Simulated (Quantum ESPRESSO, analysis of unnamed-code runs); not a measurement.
# Calculated records

**V_O in MgO (Fm-3m): configuration coordinates (+2/+1) (Quantum ESPRESSO)**

The cell holds 53 atoms: 27 Mg and 26 O. Its edges and angles: a = 9.026 Å, b = 9.026 Å, c = 9.026 Å, α = 60.0°, β = 60.0°, γ = 60.0°. It derives from MgO. Nearest the centre at fractional (0.500, 0.500, 0.500): Mg46 at 2.23 Å, Mg34 at 2.24 Å, Mg28 at 2.24 Å, Mg44 at 2.24 Å, Mg50 at 2.24 Å, Mg32 at 2.24 Å, O39 at 2.98 Å, O24 at 2.98 Å. The cell carries charge +1.

| Item | Value |
| --- | --- |
| method | Quantum ESPRESSO plane-wave DFT, PBE, GBRV 1.5 PBE potentials; relaxation of all atoms of a defect supercell at fixed charge in a uniform background (and 2 further levels or steps) |
| program | Quantum ESPRESSO 7.5 and analysis of the unnamed code runs 0.2.0 |
| settings of one run | cutoff 612.256 eV, 221 bands, potential files O: o_pbe_v1.2.uspp.F.UPF, Mg: mg_pbe_v1.4.uspp.F.UPF, valence O: 6.0, Mg: 10.0 e, potential kinds O: us, Mg: us |
| cost | 12 runs, 21 min in all on 4 MPI ranks of Arm Neoverse V1, shared host (the runs of this entry) |
| notes | The cell carries charge +1 in a uniform background. These are differences at fixed charge from uncorrected cell energies; ions beyond the cell can’t answer, so in an ionic host they are too small. No level is placed here, since that needs the host’s edges and a correction. Limits: one start from small random displacements, which can miss a deeper distorted minimum; one cell of 53 atoms at the zone centre, images 9.0 Å apart; that one point can miss the host’s band edges, so a level near an edge may be bound by the sampling alone; PBE makes the gap too small and tends to spread out bound carriers. |
| ΔQ | 1.14 amu½ Å |
| relaxation energy of charge plus 2 | 0.53 eV |
| relaxation energy of charge plus 1 | 0.50 eV |
| Huang–Rhys factor of charge plus 1 | 8.9 |

The change of charge moves the atoms by ΔQ = 1.14 amu½ Å, and the cell's lattice takes up 0.53 eV (charge +2) and 0.50 eV (charge +1). From the minimum of charge +1 to that of charge +2 the largest moves are about 0.08 Å, by 6 Mg atoms, 2.2 Å from the defect's centre.

[Hosts, paths, dates, database ids (printed as entryN), source tags and the programs' standing remarks are cut or masked in the printed files.]
